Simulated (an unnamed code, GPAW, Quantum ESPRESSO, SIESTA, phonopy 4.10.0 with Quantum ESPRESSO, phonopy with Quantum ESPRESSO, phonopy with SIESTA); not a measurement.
# Ruthenium (P6_3/mmc): bases and programs for finite displacements

How far do programs and bases agree on the phonons of Ruthenium (P6_3/mmc)?

Main program and level: Quantum ESPRESSO 7.5; DFT LDA, scalar-relativistic, plane waves, JTH PAW pseudopotentials (first level).

**1. Set-up**

It takes space group P6_3/mmc (No. 194, hexagonal). Conventional cell: a = 2.706 Å, b = 2.706 Å, c = 4.282 Å, α = 90.00°, β = 90.00°, γ = 120.00°. Nearest to Ru lie 12 Ru at 2.65 to 2.71 Å.

**2. A first look**

A cheap run with smearing and empty bands tells whether the crystal has a gap, which sets the smearing width and the k meshes later on.

This step: DFT LDA, scalar-relativistic, plane waves, PAW; PAW set soft_1 (unnamed code).

Contents of input.yaml:

```yaml
crystal:
  lattice:
    - [2.7058, 0.0, 0.0]
    - [-1.3529, 2.3432915376, 0.0]
    - [0.0, 0.0, 4.2819]
  atoms:
    - { symbol: Ru, position: [0.3333333333, 0.6666666667, 0.25] }
    - { symbol: Ru, position: [0.6666666667, 0.3333333333, 0.75] }
kpoints:
  mp_grid: { grid: [9, 9, 4] }
hamiltonian:
  xc: lda
  pseudopotentials: { kind: paw, paw: { folder: soft_1 }, xc_functional: pbe }
scf:
  occupations: { method: gaussian, width: 0.1 }
output:
  forces: true
  stress: true
  eigenvalues: true
```

The run is started by

```console
$ dft run input.yaml --threads 4 --pin off --max-ram 9216MiB --backend cpu --events-out ev --progress --plain --runs-dir out
```

Numbers of over 12 decimals in the logs are rounded to 6 here.

The program printed:

```text
Engine: dft, aarch64-unknown-linux-gnu
Pseudopotentials: kind: paw
Pseudopotential: Ru, paw, valence charge 16, recommended cutoff 420 eV (normal), soft_1/Ru.paw
Functional definition: SPW92
  exchange = slater_x
  correlation = pw_c
Crystal: 2 atoms, lattice volume = 27.149 Å³
Basis set: ecut = 420 eV, 537 PW (Γ)
Bands: 20, of which v1, the nominal top of the filled ones, is band 16 counted from 1 (15 counted from 0)
Symmetry: 24 space group operations
Space group: P63/mmc (ITA 194), of the structure as read, at distance tolerance 3.0e-5 Å
k-points: 36 of 324
Non-local potential: Ru, projectors of the file, l = 0: 3, l = 1: 2, l = 2: 2, l = 3: 1
PAW form: soft (Blöchl's): semilocal exchange-correlation on the pseudo side does not see the compensation charge
PAW frozen core: Ru, regenerated for the run's functional, and the local potential with it (the file was generated under x = pbe(κ = 0.804, μ = 0.219515), c = pbe(β = 0.066725))
[...]
E_ewald      = -4462.455271
  E_core_change = 1.143369  (= ΣΔE_core)
  E_smearing   = -0.011100  (= −TS)
  E_closure    = -0.000000  (closes the sum)
  Σ components = -11516.618680   (vs F -11516.618680, Δ=0.00e0)
--- Forces (eV/Å), atoms counted from 1 ---
  atom   1  Ru    -0.00000000    -0.00000000     0.00000000
  atom   2  Ru    -0.00000000     0.00000000    -0.00000000
  max |Σ_I F_I| component: 1.85e-17 eV/Å
--- Stress (GPa, compression-positive) ---
      -10.979529       0.000000      -0.000000
        0.000000     -10.979529      -0.000000
       -0.000000      -0.000000     -14.379546
  P = ⅓ Tr σ = -12.1129 GPa (-121.129 kbar)
--- Band table (eV; the first three rows and the last of 36) ---
  k-point 0: bands = [... 12 lower, 20.5725, 21.0916, 21.0916, 21.6150, 21.6150, 24.2068, 24.2068, 24.2859]
  k-point 1: bands = [... 12 lower, 20.2741, 20.7394, 20.7394, 22.3841, 22.3841, 22.4319, 24.1747, 24.1747]
  k-point 2: bands = [... 12 lower, 20.2385, 20.2385, 20.2773, 20.2773, 23.5627, 23.5627, 23.5627, 23.5627]
  k-point 35: bands = [... 12 lower, 20.2945, 20.2945, 21.8237, 21.8237, 24.2451, 24.2451, 31.4341, 31.4341]
[key lines of the parts left out:]
SCF converged after 7 iterations
Free energy (F): -11516.618680 eV
Fermi energy:    23.192043 eV
```

Elapsed: 1 s, on 4 threads of Arm Neoverse V1, shared host; peak memory 0.27 GiB.

Worked out from the results:

* pressure: -12.11 GPa
* volume per atom: 13.57 Å³
* gap on the k-mesh: 0 eV

No gap opens on this mesh, so smearing is kept; the start stands at -12 GPa.

**3. The level's own cell, Quantum ESPRESSO LDA**

A level has its own equilibrium cell, which is sought here; levels that aren't relaxed below take the first one's cell. Plane waves with JTH PAW potentials: the basis doesn't move with the atoms and converges with the cutoff.

This step: DFT LDA, scalar-relativistic, plane waves, JTH PAW pseudopotentials (Quantum ESPRESSO 7.5).

Contents of relax.py:

```python
import os
import numpy as np
from ase.io import read, write
from ase.calculators.espresso import Espresso, EspressoProfile
from ase.constraints import FixSymmetry
from ase.optimize import BFGS
from ase.filters import FrechetCellFilter

def calculator(label):
    return Espresso(profile=EspressoProfile(command='mpirun -n 4 pw.x -nk 4', pseudo_dir=os.path.abspath('pseudo')), directory=label,
                    pseudopotentials={'Ru': 'Ru.upf'}, kpts=(18, 18, 10),
                    input_data=dict(ecutwfc=54.0, ecutrho=270.0, occupations='smearing', smearing='fd', degauss=0.00735, conv_thr=1e-10,
                                    mixing_beta=0.7, electron_maxstep=200, tprnfor=True, tstress=True, disk_io='none'))

atoms = read('POSCAR')
atoms.set_constraint(FixSymmetry(atoms, symprec=1e-3))
atoms.calc = calculator('relax')
opt = BFGS(FrechetCellFilter(atoms), trajectory='relax.traj')
if not opt.run(fmax=0.002, steps=80):
    raise RuntimeError('relaxation not converged')
print('cell', atoms.cell.cellpar().round(4), 'volume per atom', round(atoms.get_volume() / len(atoms), 4))
```

Contents of POSCAR:

```
Ru
 1.0000000000000000
     2.7058000000000000    0.0000000000000000    0.0000000000000000
    -1.3529000000000000    2.3432915375999999    0.0000000000000000
     0.0000000000000000    0.0000000000000000    4.2819000000000003
 Ru 
   2
Direct
  0.3333333333000000  0.6666666667000000  0.2500000000000000
  0.6666666667000000  0.3333333333000000  0.7500000000000000
```

The run is started by

```console
$ python relax.py
```

The program printed:

```text
[clock times left out]
Step          Energy          fmax
BFGS:    0   -11502.838720        1.135926
BFGS:    1   -11502.871582        0.466411
BFGS:    2   -11502.877556        0.028153
BFGS:    3   -11502.877591        0.003387
BFGS:    4   -11502.877591        0.004540
BFGS:    5   -11502.452870        5.069687
BFGS:    6   -11502.877591        0.001537
cell [  2.6742   2.6742   4.2244  90.      90.     120.    ] volume per atom 13.0815
```

Relaxation path:

| step | energy less that of the first step (eV) | volume (Å³) |
| --- | --- | --- |
| 1 | 0.0000 | 27.15 |
| 2 | -0.0329 | 26.55 |
| 3 | -0.0388 | 26.14 |
| 4 | -0.0389 | 26.16 |
| 5 | -0.0389 | 26.16 |
| 6 | 0.3859 | 24.95 |
| 7 | -0.0389 | 26.16 |

```
conventional cell, symmetrised  before  after  change
                         a (Å)   2.706  2.674  -1.2 %
                         b (Å)   2.706  2.674  -1.2 %
                         c (Å)   4.282  4.224  -1.3 %
              volume (Å³/atom)   13.57  13.08  -3.6 %
```

Final coordinates:

```cif
data_structure
_symmetry_space_group_name_H-M 'P 1'
_symmetry_Int_Tables_number 1
_cell_length_a 2.6742
_cell_length_b 2.6742
_cell_length_c 4.2244
_cell_angle_alpha 90.000
_cell_angle_beta 90.000
_cell_angle_gamma 120.000
_cell_volume 26.16
loop_
_atom_site_label
_atom_site_type_symbol
_atom_site_fract_x
_atom_site_fract_y
_atom_site_fract_z
_atom_site_occupancy
Ru1 Ru 0.33333 0.66667 0.25000 1
Ru2 Ru 0.66667 0.33333 0.75000 1
```

Worked out from the results:

| Property | Result |
| --- | --- |
| volume per atom | 13.08 Å³ |

The cutoff is raised for this step, since the stress converges more slowly than the forces and a low one would shrink the cell.

**4. Forces on displaced supercells, Quantum ESPRESSO LDA (own cell)**

Moving one atom of a 2×2×2 supercell by 0.02 Å and reading all forces gives a row of force constants; symmetry keeps the number of cells small.

Contents of forces.py:

```python
import os
import numpy as np
from ase.io import read, write
from ase.calculators.espresso import Espresso, EspressoProfile
from glob import glob

def calculator(label):
    return Espresso(profile=EspressoProfile(command='mpirun -n 4 pw.x -nk 4', pseudo_dir=os.path.abspath('pseudo')), directory=label,
                    pseudopotentials={'Ru': 'Ru.upf'}, kpts=(8, 8, 4),
                    input_data=dict(ecutwfc=40.0, ecutrho=200.0, occupations='smearing', smearing='fd', degauss=0.00735, conv_thr=1e-10,
                                    mixing_beta=0.7, electron_maxstep=200, tprnfor=True, tstress=False, disk_io='none'))

forces = []
for name in sorted(glob('POSCAR-*')):
    atoms = read(name, format='vasp')
    atoms.calc = calculator(name.replace('POSCAR', 'disp'))
    forces.append(atoms.get_forces())
    print(name, 'energy', round(atoms.get_potential_energy(), 6), 'eV  largest force', round(float(abs(forces[-1]).max()), 5), 'eV/A', flush=True)
np.save('forces.npy', np.array(forces))
```

Contents of POSCAR:

```
Ru
 1.0000000000000000
     2.6742220072981531    0.0000000000000000    0.0000000000000000
    -1.3371110036490768    2.3159441936796150    0.0000000000000000
     0.0000000000000000    0.0000000000000000    4.2243697999999998
 Ru 
   2
Direct
  0.3333333333333333  0.6666666666666666  0.2500000000000000
  0.6666666666666666  0.3333333333333333  0.7500000000000000
```

Contents of displace.py:

```python
import phonopy
from phonopy.interface.calculator import read_crystal_structure, write_supercells_with_displacements

cell, info = read_crystal_structure('POSCAR', interface_mode='vasp')
ph = phonopy.Phonopy(cell, supercell_matrix=[2, 2, 2], primitive_matrix='P')
ph.generate_displacements(distance=0.02)
write_supercells_with_displacements('vasp', ph.supercell, ph.supercells_with_displacements)
ph.save('phonopy_disp.yaml')
print(len(ph.supercells_with_displacements), 'displaced supercells of', len(ph.supercell), 'atoms')
```

The run is started by

```console
$ python displace.py
$ python forces.py
```

The program printed:

```text
POSCAR-001 energy -92022.97198 eV  largest force 0.25309 eV/A
```

The largest force component is 0.25 eV/Å. The forces are taken at 40 Ry, well under the cutoff of the relaxation, so they carry a larger basis error.

**5. Force constants by phonopy, Quantum ESPRESSO LDA (own cell)**

Forces over shifts give the constants, symmetry fills in the rest, and the drift of the forces is removed so that the acoustic modes vanish at Γ. Only wavevectors that fit the supercell are exact.

Contents of phonons.py:

```python
import numpy as np
import phonopy

ph = phonopy.load('phonopy_disp.yaml', produce_fc=False, is_nac=False)
f = np.load('forces.npy')
ph.forces = f - f.mean(axis=1, keepdims=True)
ph.produce_force_constants()
ph.symmetrize_force_constants()
ph.run_mesh([2, 2, 2], is_gamma_center=True)
for q, w, x in zip(ph.mesh.qpoints, ph.mesh.weights, ph.mesh.frequencies):
    print('q', np.round(q, 4), 'weight', w, 'THz', np.round(x, 3))
ph.run_mesh([15, 15, 15], is_gamma_center=True)
ph.run_thermal_properties(temperatures=[100, 300], cutoff_frequency=0.05)
for t, F, S, C in zip(*ph.thermal_properties.thermal_properties):
    print(f'T {t:.0f} K  F {F:.3f} kJ/mol  S {S:.3f} J/K/mol  Cv {C:.3f} J/K/mol')
```

The run is started by

```console
$ python phonons.py
```

The program printed:

```text
q [0. 0. 0.] weight 1 THz [-0.     0.     0.     6.117  6.117  8.006]
q [-0.5  0.   0. ] weight 3 THz [4.33  5.458 5.626 6.547 6.621 6.742]
q [ 0.   0.  -0.5] weight 1 THz [4.309 4.309 4.309 4.309 6.683 6.683]
q [-0.5  0.  -0.5] weight 3 THz [4.993 4.993 5.707 5.707 7.86  7.86 ]
T 100 K  F 6.413 kJ/mol  S 14.621 J/K/mol  Cv 27.738 J/K/mol
T 300 K  F -1.275 kJ/mol  S 57.736 J/K/mol  Cv 46.393 J/K/mol
```

Numbers from this step:

```
share of modes beyond 3i cm⁻¹ on the dense interpolated mesh       : 0
lowest frequency on the path                                       : 0 cm⁻¹
highest optical zone-centre mode (no LO-TO term)                   : 267.1 cm⁻¹
lowest optical zone-centre mode                                    : 204.1 cm⁻¹
lowest mode on the q mesh (acoustic ones at the zone centre apart) : 143.7 cm⁻¹
```

No LO-TO term; unit eigenvectors of the mass-weighted matrix. Modes at Γ:

```
mode  frequency (cm⁻¹)
   1               0.0
   2               0.0
   3               0.0
   4             204.1
   5             204.1
   6             267.1
```

Displacements in mode 5 (204.1 cm⁻¹), the largest set to 1:
```
Ru1  0.00  1.00  0.00
Ru2  0.00 -1.00  0.00
```

Displacements in mode 6 (267.1 cm⁻¹), the largest set to 1:
```
Ru1  0.00  0.00  1.00
Ru2  0.00  0.00 -1.00
```

Frequencies (cm⁻¹) at each irreducible wavevector; negative means imaginary. Frequencies by wavevector:

```
q (fractions)  star  mode 1  mode 2  mode 3  mode 4  mode 5  mode 6
        0 0 0     1       0       0       0   204.1   204.1   267.1
     -0.5 0 0     3   144.4     182   187.7   218.4   220.8   224.9
     0 0 -0.5     1   143.7   143.7   143.7   143.7   222.9   222.9
  -0.5 0 -0.5     3   166.5   166.5   190.4   190.4   262.2   262.2
```

Phonopy, no LO-TO term. Phonon branches along the path, in cm⁻¹:

| point | branch 1 | branch 2 | branch 3 | branch 4 | branch 5 | branch 6 |
| --- | --- | --- | --- | --- | --- | --- |
| Γ | 0 | 0 | 0 | 204 | 204 | 267 |
| halfway | 101 | 114 | 143 | 213 | 222 | 238 |
| M | 144 | 182 | 188 | 218 | 221 | 225 |
| halfway | 161 | 181 | 188 | 215 | 217 | 232 |
| K | 182 | 184 | 184 | 211 | 211 | 237 |
| halfway | 118 | 128 | 156 | 218 | 224 | 230 |
| Γ | 0 | 0 | 0 | 204 | 204 | 267 |
| halfway | 78 | 78 | 132 | 188 | 188 | 261 |
| A | 144 | 144 | 144 | 144 | 223 | 223 |
| halfway | 162 | 162 | 169 | 169 | 239 | 239 |
| L | 166 | 166 | 190 | 190 | 262 | 262 |
| halfway | 159 | 159 | 205 | 205 | 260 | 260 |
| H | 155 | 155 | 216 | 216 | 259 | 259 |
| halfway | 160 | 160 | 180 | 180 | 243 | 243 |
| A | 144 | 144 | 144 | 144 | 223 | 223 |
| jump to L | 166 | 166 | 190 | 190 | 262 | 262 |
| halfway | 160 | 170 | 175 | 213 | 244 | 247 |
| M | 144 | 182 | 188 | 218 | 221 | 225 |
| jump to H | 155 | 155 | 216 | 216 | 259 | 259 |
| halfway | 164 | 164 | 194 | 232 | 241 | 241 |
| K | 182 | 184 | 184 | 211 | 211 | 237 |

The phonon branches as a text plot (rows in cm⁻¹):

```
    262 |**                 *****        *********       *   *
    250 |  **              *     *      *         *       *   *
    239 |           ***   *           **           **     *    **
    228 |    *******   ***        ****               ****  *****
    217 |  ********** *  ****     *           **          ***   *
    206 |****  *    *****  ****             **  **       *   *
    195 |       *      *       **         **      *           *
    184 |     *  ****** *               **         *       **  **
    173 |       *        *       *    **            *    ***   *
    161 |    * *   *   **            *********  ******   **  **
    150 |        **     *         ****        **     ***   **
    139 |     ***        **       **                    *
    128 |    **
    117 |   **             *    *
    106 |                 *      *
     95 |  **              *
     83 |  **              **
     72 |  *                *  *
     61 |                   *   *
     50 | *
     39 | *                    *
     28 |*                   *
     17 |*                   *
      6 |                     *
         Γ      M    K        Γ   A       L    H       A|L M|H  K
```

The lowest mode on the 2×2×2 mesh, acoustic ones at Γ apart, lies at 144 cm⁻¹.

**6. The level's own cell, GPAW LDA**

A level has its own equilibrium cell, which is sought here; levels that aren't relaxed below take the first one's cell. Plane waves don't move with the atoms and converge with the cutoff; the PAW setups add fixed atomic parts.

This step: DFT LDA, scalar-relativistic, plane waves, GPAW PAW setups (GPAW 26.7.0).

Contents of relax.py:

```python
import os
import numpy as np
from ase.io import read, write
from gpaw import GPAW, PW, FermiDirac
from ase.constraints import FixSymmetry
from ase.optimize import BFGS
from ase.filters import FrechetCellFilter

def calculator(label):
    return GPAW(mode=PW(650), xc='LDA', kpts={'size': (18, 18, 10), 'gamma': True}, occupations=FermiDirac(0.1),
                convergence={'forces': 1e-4, 'density': 1e-7}, maxiter=200, txt=label + '.txt')

atoms = read('POSCAR')
atoms.set_constraint(FixSymmetry(atoms, symprec=1e-3))
atoms.calc = calculator('relax')
opt = BFGS(FrechetCellFilter(atoms), trajectory='relax.traj')
if not opt.run(fmax=0.002, steps=80):
    raise RuntimeError('relaxation not converged')
print('cell', atoms.cell.cellpar().round(4), 'volume per atom', round(atoms.get_volume() / len(atoms), 4))
```

POSCAR is that of step 4.

The run is started by

```console
$ mpirun -n 4 gpaw python relax.py
```

The program printed:

```text
[clock times left out]
Step          Energy          fmax
BFGS:    0      -22.023358        0.128143
BFGS:    1      -22.023691        0.047695
BFGS:    2      -22.023706        0.000376
cell [  2.6707   2.6707   4.2182  90.      90.     120.    ] volume per atom 13.0284
cell [  2.6707   2.6707   4.2182  90.      90.     120.    ] volume per atom 13.0284
cell [  2.6707   2.6707   4.2182  90.      90.     120.    ] volume per atom 13.0284
cell [  2.6707   2.6707   4.2182  90.      90.     120.    ] volume per atom 13.0284
```

Step by step:

| step | energy less that of the first step (eV) | volume (Å³) |
| --- | --- | --- |
| 1 | 0.0000 | 26.16 |
| 2 | -0.0003 | 26.10 |
| 3 | -0.0003 | 26.06 |

```csv
"conventional cell, symmetrised",before,after,change
a (Å),2.674,2.671,-0.1 %
b (Å),2.674,2.671,-0.1 %
c (Å),4.224,4.218,-0.1 %
volume (Å³/atom),13.08,13.03,-0.4 %
```

The relaxed structure:

```xyz
2
Lattice="2.6707 0.0000 0.0000 -1.3354 2.3129 0.0000 0.0000 0.0000 4.2182" Properties=species:S:1:pos:R:3 pbc="T T T"
Ru    0.0000    1.5419    1.0546
Ru    1.3354    0.7710    3.1637
```

Numbers from this step:

```
volume per atom : 13.03 Å³
```

Its volume is 0.4 % below that of the first level. The cutoff is raised for this step, since the stress converges more slowly than the forces and a low one would shrink the cell.

**7. Forces on displaced supercells, GPAW LDA (own cell)**

Contents of forces.py:

```python
import os
import numpy as np
from ase.io import read, write
from gpaw import GPAW, PW, FermiDirac
from glob import glob
from ase.parallel import parprint, world

def calculator(label):
    return GPAW(mode=PW(600), xc='LDA', kpts={'size': (8, 8, 4), 'gamma': True}, occupations=FermiDirac(0.1),
                convergence={'forces': 1e-4, 'density': 1e-7}, maxiter=200, txt=label + '.txt')

forces = []
for name in sorted(glob('POSCAR-*')):
    atoms = read(name, format='vasp')
    atoms.calc = calculator(name.replace('POSCAR', 'disp'))
    forces.append(atoms.get_forces())
    parprint(name, 'energy', round(atoms.get_potential_energy(), 6), 'eV  largest force', round(float(abs(forces[-1]).max()), 5), 'eV/A', flush=True)
if world.rank == 0:
    np.save('forces.npy', np.array(forces))
```

Contents of POSCAR:

```
Ru
 1.0000000000000000
     2.6707313774343926    0.0000000000000000    0.0000000000000000
    -1.3353656887171963    2.3129212195423898    0.0000000000000000
     0.0000000000000000    0.0000000000000000    4.2182130999999989
 Ru 
   2
Direct
  0.3333333333333333  0.6666666666666666  0.2500000000000000
  0.6666666666666666  0.3333333333333333  0.7500000000000000
```

displace.py is that of step 4.

The run is started by

```console
$ python displace.py
$ mpirun -n 4 gpaw python forces.py
```

The program printed:

```text

```

The run was cut off at its time limit.

The time allotted to this level ran out, so this level gives no phonons.

[end of part 1 of 2]

[Host names and launcher messages were left out of these logs when they were recorded.]

[Logs are printed without paths, hosts, clocks, repeated set-up lines and the standing remarks that a program may print on its own settings, such as how far it seeks lower states.]

[Hosts, paths, dates, database ids (printed as entryN), source tags and the programs' standing remarks are cut or masked in the printed files.]
